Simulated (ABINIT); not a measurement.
**Zero-point renormalisation of the gap of AlN by perturbation theory**

Aim: the zero-point and thermal shift of the gap of AlN in non-adiabatic Allen–Heine–Cardona theory.

Calculated with ABINIT 10.8.3; DFT LDA, scalar-relativistic, plane waves, PseudoDojo norm-conserving pseudopotentials.

The database entry behind the starting cell differs from later determinations by our own check (inner coordinate u about 0.002 short), so it need not match the best structure at ambient conditions.

### Step 1. The starting structure

The structure is hexagonal, space group P6_3mc (No. 186). The conventional cell has a = 3.113 Å, b = 3.113 Å, c = 4.981 Å, α = 90.00°, β = 90.00°, γ = 120.00°. Nearest to Al lie 4 N at 1.89 Å. Nearest to N lie 4 Al at 1.89 Å. Farther neighbours and most contacts between anions are not listed.

### Step 2. Ground state

The ground state, with its potential written out for the Sternheimer part of the self-energy.

File gs.abi:

```
# ground state
tolvrs 1.0d-16
prtden 1
prtwf 1

# basis, mesh and filling
ecut 42.0
ngkpt 8 8 4
nshiftk 1
shiftk 0.0 0.0 0.0
istwfk *1
occopt 1
nband 8
nstep 100
diemac 9.0
prtebands 0
prtgsr 0

# cell and atoms
acell 3*1.0 Angstrom
rprim 
    3.113 0.0 0.0
    -1.5565 2.69593708 0.0
    0.0 0.0 4.981
ntypat 2
znucl 13 7
natom 4
typat 1 1 2 2
xred 
    0.33333333 0.66666667 0.0
    0.66666667 0.33333333 0.5
    0.33333333 0.66666667 0.38
    0.66666667 0.33333333 0.88
pp_dirpath "./pseudo"
pseudos "Al.upf, N.upf"

prtpot 1
```

Started as:

```console
$ OMP_NUM_THREADS=1 mpirun -n 4 abinit gs.abi > gs.log
```

Numbers of over 12 decimals in the logs are rounded to 6 here.

The log of the run:

```text
- input  file    -> gs.abi
- output file    -> gs.abo
- root for input  files -> gsi
- root for output files -> gso

 Symmetries : space group P6_3 m c (#186); Bravais hP (primitive hexag.)
================================================================================
 Values of the parameters that define the memory need of the present run
     intxc =       0    ionmov =       0      iscf =       7    lmnmax =       6
     lnmax =       6     mgfft =      60  mpssoang =       3    mqgrid =    3001
[...]
xangst     -3.4573377293E-17  1.7972913867E+00  0.0000000000E+00
[...]
xcart     -6.5334214331E-17  3.3963884893E+00  0.0000000000E+00
[...]
xred      3.3333333333E-01  6.6666666667E-01  0.0000000000E+00
[...]
3.3333333333E-01  6.6666666667E-01  3.8000000000E-01
                       6.6666666667E-01  3.3333333333E-01  8.8000000000E-01
            znucl       13.00000    7.00000

================================================================================
[key lines of the parts left out:]
pressure_GPa:  -5.8401E+00
```

Run time: 11 s. Hardware: 4 MPI ranks of Arm Neoverse V1, shared host; peak memory 0.08 GiB.

Numbers from this step:

| Item | Value |
| --- | --- |
| free energy | -698.9673 eV |
| volume per atom | 10.45 Å³ |
| pressure | -5.840 GPa |

The largest force, 0.11 eV/Å, shows that the atoms would still move at this level, mesh and basis. At -5.8 GPa the cell is away from the equilibrium volume of this level: left free, it would shrink.

### Step 3. Linear response on the coarse mesh

Phonons and first-order potentials on the 4×4×2 mesh, with the field response for the long-range dipole terms.

File dfpt.abi:

```
ndtset 9

# common to the responses
getwfk_filepath "gso_WFK"
nqpt 1
kptopt 3
rfphon 1
rfatpol 1 4
rfdir 1 1 1
tolvrs 1.0d-08
prtpot 1
prtwf 0
prepgkk 0

# d/dk
qpt1 0.0 0.0 0.0
kptopt1 2
rfphon1 0
rfelfd1 2
iscf1 -3
tolvrs1 0.0
tolwfr1 1.0d-18
prtwf1 1
prtpot1 0

# zone centre: displacements and field
qpt2 0.0 0.0 0.0
kptopt2 2
rfelfd2 3
getddk2 1

# the other wavevectors
qpt3 0.25 0.0 0.0
qpt4 0.5 0.0 0.0
qpt5 0.25 0.25 0.0
qpt6 0.0 0.0 0.5
qpt7 0.25 0.0 0.5
qpt8 0.5 0.0 0.5
qpt9 0.25 0.25 0.5
getwfq_filepath3 "gso_WFK"
getwfq_filepath4 "gso_WFK"
getwfq_filepath5 "gso_WFK"
getwfq_filepath6 "gso_WFK"
getwfq_filepath7 "gso_WFK"
getwfq_filepath8 "gso_WFK"
getwfq_filepath9 "gso_WFK"

# basis, mesh and filling
ecut 42.0
ngkpt 8 8 4
nshiftk 1
shiftk 0.0 0.0 0.0
istwfk *1
occopt 1
nband 8
nstep 100
diemac 9.0
prtebands 0
prtgsr 0

# cell and atoms
acell 3*1.0 Angstrom
rprim 
    3.113 0.0 0.0
    -1.5565 2.69593708 0.0
    0.0 0.0 4.981
ntypat 2
znucl 13 7
natom 4
typat 1 1 2 2
xred 
    0.33333333 0.66666667 0.0
    0.66666667 0.33333333 0.5
    0.33333333 0.66666667 0.38
    0.66666667 0.33333333 0.88
pp_dirpath "./pseudo"
pseudos "Al.upf, N.upf"
```

Started as:

```console
$ OMP_NUM_THREADS=1 mpirun -n 4 abinit dfpt.abi > dfpt.log
```

The log of the run:

```text
- input  file    -> dfpt.abi
- output file    -> dfpt.abo
- root for input  files -> dfpti
- root for output files -> dfpto

 DATASET    1 : space group P6_3 m c (#186); Bravais hP (primitive hexag.)
================================================================================
 Values of the parameters that define the memory need for DATASET  1 (RF).
     intxc =       0      iscf =      -3    lmnmax =       6     lnmax =       6
     mgfft =      60  mpssoang =       3    mqgrid =    3001     natom =       4
[...]
[...]
                       outvars : Printing only first  50 k-points.
           xangst     -3.4573377293E-17  1.7972913867E+00  0.0000000000E+00
[...]
xcart     -6.5334214331E-17  3.3963884893E+00  0.0000000000E+00
[...]
xred      3.3333333333E-01  6.6666666667E-01  0.0000000000E+00
[...]
3.3333333333E-01  6.6666666667E-01  3.8000000000E-01
                       6.6666666667E-01  3.3333333333E-01  8.8000000000E-01
            znucl       13.00000    7.00000

================================================================================
```

It took 42 min on 4 MPI ranks; peak memory 0.2 GiB; 2.8 h of CPU time.

ε∞:

```
4.41 0.00 0.00
0.00 4.41 0.00
0.00 0.00 4.60
```

The principal values of the ε∞ are 4.41, 4.41 and 4.60.

### Step 4. Bands for the sum, k-mesh 4×4×2

The sum over wavevectors needs wavefunctions at k + q, with a few empty bands.

File nscf4_18.abi:

```
# bands on the mesh of the sum
iscf -2
getden_filepath "gso_DEN"
tolwfr 1.0d-16
nbdbuf 4
prtwf 1

# basis, mesh and filling
ecut 42.0
ngkpt 4 4 2
nshiftk 1
shiftk 0.0 0.0 0.0
istwfk *1
occopt 1
nband 22
nstep 100
diemac 9.0
prtebands 0
prtgsr 0

# cell and atoms
acell 3*1.0 Angstrom
rprim 
    3.113 0.0 0.0
    -1.5565 2.69593708 0.0
    0.0 0.0 4.981
ntypat 2
znucl 13 7
natom 4
typat 1 1 2 2
xred 
    0.33333333 0.66666667 0.0
    0.66666667 0.33333333 0.5
    0.33333333 0.66666667 0.38
    0.66666667 0.33333333 0.88
pp_dirpath "./pseudo"
pseudos "Al.upf, N.upf"
```

Started as:

```console
$ OMP_NUM_THREADS=1 mpirun -n 4 abinit nscf4_18.abi > nscf4_18.log
```

The log of the run:

```text
- input  file    -> nscf4_18.abi
- output file    -> nscf4_18.abo
- root for input  files -> nscf4_18i
- root for output files -> nscf4_18o

 Symmetries : space group P6_3 m c (#186); Bravais hP (primitive hexag.)
================================================================================
 Values of the parameters that define the memory need of the present run
     intxc =       0    ionmov =       0      iscf =      -2    lmnmax =       6
     lnmax =       6     mgfft =      60  mpssoang =       3    mqgrid =    3001
[...]
0.09375    0.18750
           xangst     -3.4573377293E-17  1.7972913867E+00  0.0000000000E+00
[...]
xcart     -6.5334214331E-17  3.3963884893E+00  0.0000000000E+00
[...]
xred      3.3333333333E-01  6.6666666667E-01  0.0000000000E+00
[...]
3.3333333333E-01  6.6666666667E-01  3.8000000000E-01
                       6.6666666667E-01  3.3333333333E-01  8.8000000000E-01
            znucl       13.00000    7.00000

================================================================================
```

Wall time 5.8 s (4 MPI ranks); peak memory 0.07 GiB; 23 s of CPU time.

Numbers from this step:

| Item | Value |
| --- | --- |
| gap on the mesh of this run | 4.256 eV |

### Step 5. The electron–phonon self-energy, k-mesh 4×4×2, fine mesh 4×4×2

The Fan–Migdal and Debye–Waller terms at the band edges. High empty bands enter by the Sternheimer equation, and the divergence of polar coupling at the zone centre is integrated analytically.

File eph_q4.abi:

```
# electron-phonon self-energy
optdriver 7
eph_task 4
getddb_filepath "merged_DDB"
getdvdb_filepath "merged_DVDB"
getwfk_filepath "nscf4_18o_WFK"
getpot_filepath "gso_POT"
ddb_ngqpt 4 4 2
eph_ngqpt_fine 4 4 2
eph_stern 1
eph_intmeth 1
zcut 0.01 eV
tmesh 0.0 100.0 9
gw_qprange 0
symsigma 1
eph_frohl_ntheta 12
nfreqsp 241
freqspmax 2.4 eV
prtphdos 0
mixprec 1
boxcutmin 1.1
tolwfr 1.0d-14

# basis, mesh and filling
ecut 42.0
ngkpt 4 4 2
nshiftk 1
shiftk 0.0 0.0 0.0
istwfk *1
occopt 1
nband 18
nstep 100
diemac 9.0
prtebands 0
prtgsr 0

# cell and atoms
acell 3*1.0 Angstrom
rprim 
    3.113 0.0 0.0
    -1.5565 2.69593708 0.0
    0.0 0.0 4.981
ntypat 2
znucl 13 7
natom 4
typat 1 1 2 2
xred 
    0.33333333 0.66666667 0.0
    0.66666667 0.33333333 0.5
    0.33333333 0.66666667 0.38
    0.66666667 0.33333333 0.88
pp_dirpath "./pseudo"
pseudos "Al.upf, N.upf"
```

File mrgddb.in:

```
merged_DDB
merged
8
dfpto_DS2_DDB
dfpto_DS3_DDB
dfpto_DS4_DDB
dfpto_DS5_DDB
dfpto_DS6_DDB
dfpto_DS7_DDB
dfpto_DS8_DDB
dfpto_DS9_DDB
```

File mrgdv.in:

```
merged_DVDB
merged
40
dfpto_DS2_POT1
dfpto_DS2_POT3
dfpto_DS2_POT7
dfpto_DS2_POT9
dfpto_DS3_POT1
dfpto_DS3_POT2
dfpto_DS3_POT3
dfpto_DS3_POT7
dfpto_DS3_POT8
dfpto_DS3_POT9
dfpto_DS4_POT1
dfpto_DS4_POT2
dfpto_DS4_POT3
dfpto_DS4_POT7
dfpto_DS4_POT8
dfpto_DS4_POT9
dfpto_DS5_POT1
dfpto_DS5_POT3
dfpto_DS5_POT7
dfpto_DS5_POT9
dfpto_DS6_POT1
dfpto_DS6_POT3
dfpto_DS6_POT7
dfpto_DS6_POT9
dfpto_DS7_POT1
dfpto_DS7_POT2
dfpto_DS7_POT3
dfpto_DS7_POT7
dfpto_DS7_POT8
dfpto_DS7_POT9
dfpto_DS8_POT1
dfpto_DS8_POT2
dfpto_DS8_POT3
dfpto_DS8_POT7
dfpto_DS8_POT8
dfpto_DS8_POT9
dfpto_DS9_POT1
dfpto_DS9_POT3
dfpto_DS9_POT7
dfpto_DS9_POT9
```

Started as:

```console
$ OMP_NUM_THREADS=1 mpirun -n 4 abinit eph_q4.abi > eph_q4.log
```

The log of the run:

```text
- input  file    -> eph_q4.abi
- output file    -> eph_q4.abo
- root for input  files -> eph_q4i
- root for output files -> eph_q4o

 Symmetries : space group P6_3 m c (#186); Bravais hP (primitive hexag.)
================================================================================
 Values of the parameters that define the memory need of the present run
     intxc =       0    ionmov =       0      iscf =       7    lmnmax =       6
     lnmax =       6     mgfft =      32  mpssoang =       3    mqgrid =    3001
[...]
typat      1  1  2  2
           xangst     -3.4573377293E-17  1.7972913867E+00  0.0000000000E+00
[...]
xcart     -6.5334214331E-17  3.3963884893E+00  0.0000000000E+00
[...]
xred      3.3333333333E-01  6.6666666667E-01  0.0000000000E+00
[...]
3.3333333333E-01  6.6666666667E-01  3.8000000000E-01
                       6.6666666667E-01  3.3333333333E-01  8.8000000000E-01
             zcut      3.67493222E-04 Hartree
            znucl       13.00000    7.00000

================================================================================
```

It took 4.5 s on 4 MPI ranks; peak memory 0.09 GiB; 18 s of CPU time.

Bands 1 to 8 are filled. Self energy, by row:

```csv
T (K),k1,k2,k3,band,E_KS (eV),E_QP (eV),E_QP - E_KS (eV),Re Sigma(E_KS) (eV),Im Sigma(E_KS) (eV),Z,Fan-Migdal (eV),Debye-Waller (eV)
0,0,0,0,8,5.658,5.879,0.221,0.264,-0.001,0.835,-2.327,2.591
0,0,0,0,9,9.914,9.64,-0.274,-0.283,0,0.971,-0.524,0.242
300,0,0,0,8,5.658,5.889,0.23,0.283,-0.001,0.814,-3.215,3.498
300,0,0,0,9,9.914,9.615,-0.299,-0.311,0,0.964,-0.64,0.329
600,0,0,0,8,5.658,5.91,0.252,0.339,-0.002,0.743,-5.253,5.592
600,0,0,0,9,9.914,9.55,-0.365,-0.386,-0.001,0.944,-0.914,0.528
```

Non-adiabatic Allen-Heine-Cardona theory, fixed cell. Table of shift of the fundamental gap, on the mass shell by temperature:

```csv
temperature (K),"shift of the fundamental gap, on the mass shell (meV)"
0,-547
100,-549
200,-564
300,-594
400,-632
500,-677
600,-725
700,-775
800,-828
```

### Step 6. Self-energy, k-mesh 8×8×4, fine mesh 8×8×4

A denser mesh for the sum, with the potentials interpolated from the coarse one.

eph_q8.abi, as its differences from eph_q4.abi of step 5:

```diff
@@ -5,6 +5,6 @@
 getdvdb_filepath "merged_DVDB"
-getwfk_filepath "nscf4_18o_WFK"
+getwfk_filepath "nscf8_18o_WFK"
 getpot_filepath "gso_POT"
 ddb_ngqpt 4 4 2
-eph_ngqpt_fine 4 4 2
+eph_ngqpt_fine 8 8 4
 eph_stern 1
@@ -25,3 +25,3 @@
 ecut 42.0
-ngkpt 4 4 2
+ngkpt 8 8 4
 nshiftk 1
```

Started as:

```console
$ OMP_NUM_THREADS=1 mpirun -n 4 abinit eph_q8.abi > eph_q8.log
```

The log of the run:

```text
- input  file    -> eph_q8.abi
- output file    -> eph_q8.abo
- root for input  files -> eph_q8i
- root for output files -> eph_q8o

 Symmetries : space group P6_3 m c (#186); Bravais hP (primitive hexag.)
================================================================================
 Values of the parameters that define the memory need of the present run
     intxc =       0    ionmov =       0      iscf =       7    lmnmax =       6
     lnmax =       6     mgfft =      32  mpssoang =       3    mqgrid =    3001
[...]
typat      1  1  2  2
           xangst     -3.4573377293E-17  1.7972913867E+00  0.0000000000E+00
[...]
xcart     -6.5334214331E-17  3.3963884893E+00  0.0000000000E+00
[...]
xred      3.3333333333E-01  6.6666666667E-01  0.0000000000E+00
[...]
3.3333333333E-01  6.6666666667E-01  3.8000000000E-01
                       6.6666666667E-01  3.3333333333E-01  8.8000000000E-01
             zcut      3.67493222E-04 Hartree
            znucl       13.00000    7.00000

================================================================================
```

Run time: 8.1 s. Hardware: 4 MPI ranks; peak memory 0.12 GiB; 32 s of CPU time.

Bands 1 to 8 are filled; E_QP and Z are left blank where the level sits near a pole and the linearised equation fails. Self energy, by row:

```csv
T (K),k1,k2,k3,band,E_KS (eV),E_QP (eV),E_QP - E_KS (eV),Re Sigma(E_KS) (eV),Im Sigma(E_KS) (eV),Z,Fan-Migdal (eV),Debye-Waller (eV)
0,0,0,0,8,5.658,5.888,0.23,0.323,-0.004,0.712,-2.337,2.659
0,0,0,0,9,9.914,9.716,-0.199,-0.207,0,0.957,-0.455,0.248
300,0,0,0,8,5.658,5.889,0.23,0.384,-0.008,0.6,-3.42,3.804
300,0,0,0,9,9.914,9.69,-0.224,-0.236,-0.001,0.947,-0.591,0.355
600,0,0,0,8,5.658,-,-,0.507,-0.036,-,-5.69,6.197
600,0,0,0,9,9.914,9.623,-0.291,-0.316,-0.001,0.92,-0.895,0.579
```

Non-adiabatic Allen-Heine-Cardona theory, fixed cell. Table of shift of the fundamental gap, on the mass shell by temperature:

```csv
temperature (K),"shift of the fundamental gap, on the mass shell (meV)"
0,-530
100,-536
200,-568
300,-620
400,-683
500,-751
600,-823
700,-896
800,-970
```

On the mass shell the zero-point shift moves by +17 meV from the mesh before.

### Step 7. Self-energy, k-mesh 12×12×6, fine mesh 12×12×6

A denser mesh for the sum, with the potentials interpolated from the coarse one.

eph_q12.abi, as its differences from eph_q8.abi of step 6:

```diff
@@ -5,6 +5,6 @@
 getdvdb_filepath "merged_DVDB"
-getwfk_filepath "nscf8_18o_WFK"
+getwfk_filepath "nscf12_18o_WFK"
 getpot_filepath "gso_POT"
 ddb_ngqpt 4 4 2
-eph_ngqpt_fine 8 8 4
+eph_ngqpt_fine 12 12 6
 eph_stern 1
@@ -25,3 +25,3 @@
 ecut 42.0
-ngkpt 8 8 4
+ngkpt 12 12 6
 nshiftk 1
```

Started as:

```console
$ OMP_NUM_THREADS=1 mpirun -n 4 abinit eph_q12.abi > eph_q12.log
```

The log of the run:

```text
- input  file    -> eph_q12.abi
- output file    -> eph_q12.abo
- root for input  files -> eph_q12i
- root for output files -> eph_q12o

 Symmetries : space group P6_3 m c (#186); Bravais hP (primitive hexag.)
================================================================================
 Values of the parameters that define the memory need of the present run
     intxc =       0    ionmov =       0      iscf =       7    lmnmax =       6
     lnmax =       6     mgfft =      32  mpssoang =       3    mqgrid =    3001
[...]
typat      1  1  2  2
           xangst     -3.4573377293E-17  1.7972913867E+00  0.0000000000E+00
[...]
xcart     -6.5334214331E-17  3.3963884893E+00  0.0000000000E+00
[...]
xred      3.3333333333E-01  6.6666666667E-01  0.0000000000E+00
[...]
3.3333333333E-01  6.6666666667E-01  3.8000000000E-01
                       6.6666666667E-01  3.3333333333E-01  8.8000000000E-01
             zcut      3.67493222E-04 Hartree
            znucl       13.00000    7.00000

================================================================================
```

Elapsed: 13 s, on 4 MPI ranks; peak memory 0.16 GiB.

Bands 1 to 8 are filled; E_QP and Z are left blank where the level sits near a pole and the linearised equation fails. Self energy, by row:

```csv
T (K),k1,k2,k3,band,E_KS (eV),E_QP (eV),E_QP - E_KS (eV),Re Sigma(E_KS) (eV),Im Sigma(E_KS) (eV),Z,Fan-Migdal (eV),Debye-Waller (eV)
0,0,0,0,8,5.658,5.864,0.206,0.317,-0.005,0.648,-2.356,2.673
0,0,0,0,9,9.914,9.738,-0.176,-0.187,-0.001,0.94,-0.436,0.249
300,0,0,0,8,5.658,5.876,0.218,0.399,-0.009,0.546,-3.511,3.909
300,0,0,0,9,9.914,9.713,-0.201,-0.217,-0.001,0.928,-0.582,0.365
600,0,0,0,8,5.658,-,-,0.586,-0.022,-,-5.821,6.407
600,0,0,0,9,9.914,9.646,-0.268,-0.3,-0.001,0.893,-0.899,0.599
```

Non-adiabatic Allen-Heine-Cardona theory, fixed cell. Table of shift of the fundamental gap, on the mass shell by temperature:

```csv
temperature (K),"shift of the fundamental gap, on the mass shell (meV)"
0,-504
100,-513
200,-552
300,-616
400,-697
500,-788
600,-886
700,-989
800,-1095
```

On the mass shell the zero-point shift moves by +26 meV from the mesh before.

### Step 8. The electron–phonon self-energy, k-mesh 16×16×8, fine mesh 16×16×8

A denser mesh for the sum, with the potentials interpolated from the coarse one.

eph_q16.abi, as its differences from eph_q12.abi of step 7:

```diff
@@ -5,6 +5,6 @@
 getdvdb_filepath "merged_DVDB"
-getwfk_filepath "nscf12_18o_WFK"
+getwfk_filepath "nscf16_18o_WFK"
 getpot_filepath "gso_POT"
 ddb_ngqpt 4 4 2
-eph_ngqpt_fine 12 12 6
+eph_ngqpt_fine 16 16 8
 eph_stern 1
@@ -25,3 +25,3 @@
 ecut 42.0
-ngkpt 12 12 6
+ngkpt 16 16 8
 nshiftk 1
```

Started as:

```console
$ OMP_NUM_THREADS=1 mpirun -n 4 abinit eph_q16.abi > eph_q16.log
```

The log of the run:

```text
- input  file    -> eph_q16.abi
- output file    -> eph_q16.abo
- root for input  files -> eph_q16i
- root for output files -> eph_q16o

 Symmetries : space group P6_3 m c (#186); Bravais hP (primitive hexag.)
================================================================================
 Values of the parameters that define the memory need of the present run
     intxc =       0    ionmov =       0      iscf =       7    lmnmax =       6
     lnmax =       6     mgfft =      32  mpssoang =       3    mqgrid =    3001
[...]
typat      1  1  2  2
           xangst     -3.4573377293E-17  1.7972913867E+00  0.0000000000E+00
[...]
xcart     -6.5334214331E-17  3.3963884893E+00  0.0000000000E+00
[...]
xred      3.3333333333E-01  6.6666666667E-01  0.0000000000E+00
[...]
3.3333333333E-01  6.6666666667E-01  3.8000000000E-01
                       6.6666666667E-01  3.3333333333E-01  8.8000000000E-01
             zcut      3.67493222E-04 Hartree
            znucl       13.00000    7.00000

================================================================================
```

Run time: 23 s. Hardware: 4 MPI ranks; peak memory 0.24 GiB; 92 s of CPU time.

Bands 1 to 8 are filled; E_QP and Z are left blank where the level sits near a pole and the linearised equation fails. Self energy, by row:

```csv
T (K),k1,k2,k3,band,E_KS (eV),E_QP (eV),E_QP - E_KS (eV),Re Sigma(E_KS) (eV),Im Sigma(E_KS) (eV),Z,Fan-Migdal (eV),Debye-Waller (eV)
0,0,0,0,8,5.658,5.852,0.194,0.314,-0.006,0.617,-2.363,2.678
0,0,0,0,9,9.914,9.749,-0.165,-0.179,-0.001,0.92,-0.429,0.25
300,0,0,0,8,5.658,-,-,0.403,-0.013,-,-3.56,3.962
300,0,0,0,9,9.914,9.724,-0.19,-0.21,-0.001,0.903,-0.58,0.37
600,0,0,0,8,5.658,-,-,0.593,-0.028,-,-5.919,6.513
600,0,0,0,9,9.914,9.662,-0.252,-0.297,-0.002,0.848,-0.906,0.609
```

Non-adiabatic Allen-Heine-Cardona theory, fixed cell. Shift of the fundamental gap, on the mass shell against temperature:

```csv
temperature (K),"shift of the fundamental gap, on the mass shell (meV)"
0,-493
100,-505
200,-547
300,-613
400,-697
500,-790
600,-890
700,-996
800,-1104
```

On the mass shell the zero-point shift moves by +11 meV from the mesh before.

### Step 9. Bands for the sum, k-mesh 24×24×12

Against step 4, at the same geometry, the k-mesh changes.

nscf24_18.abi, as its differences from nscf4_18.abi of step 4:

```diff
@@ -9,3 +9,3 @@
 ecut 42.0
-ngkpt 4 4 2
+ngkpt 24 24 12
 nshiftk 1
```

The mesh is denser.

Started as:

```console
$ OMP_NUM_THREADS=1 mpirun -n 4 abinit nscf24_18.abi > nscf24_18.log
```

The log of the run:

```text
- input  file    -> nscf24_18.abi
- output file    -> nscf24_18.abo
- root for input  files -> nscf24_18i
- root for output files -> nscf24_18o

 Symmetries : space group P6_3 m c (#186); Bravais hP (primitive hexag.)
================================================================================
 Values of the parameters that define the memory need of the present run
     intxc =       0    ionmov =       0      iscf =      -2    lmnmax =       6
     lnmax =       6     mgfft =      60  mpssoang =       3    mqgrid =    3001
[...]
[...]
                       outvars : Printing only first  50 k-points.
           xangst     -3.4573377293E-17  1.7972913867E+00  0.0000000000E+00
[...]
xcart     -6.5334214331E-17  3.3963884893E+00  0.0000000000E+00
[...]
xred      3.3333333333E-01  6.6666666667E-01  0.0000000000E+00
[...]
3.3333333333E-01  6.6666666667E-01  3.8000000000E-01
                       6.6666666667E-01  3.3333333333E-01  8.8000000000E-01
            znucl       13.00000    7.00000

================================================================================
```

Elapsed: 3.2 min, on 4 MPI ranks; peak memory 0.2 GiB.

(Continued in part 2 of 2.)

[Launcher and loader lines and one remark on files are left out of these logs.]

[Logs are printed without paths, hosts, clocks, repeated set-up lines and the standing remarks that a program may print on its own settings, such as how far it seeks lower states.]

[Hosts, paths, dates, database ids (printed as entryN), source tags and the programs' standing remarks are cut or masked in the printed files.]
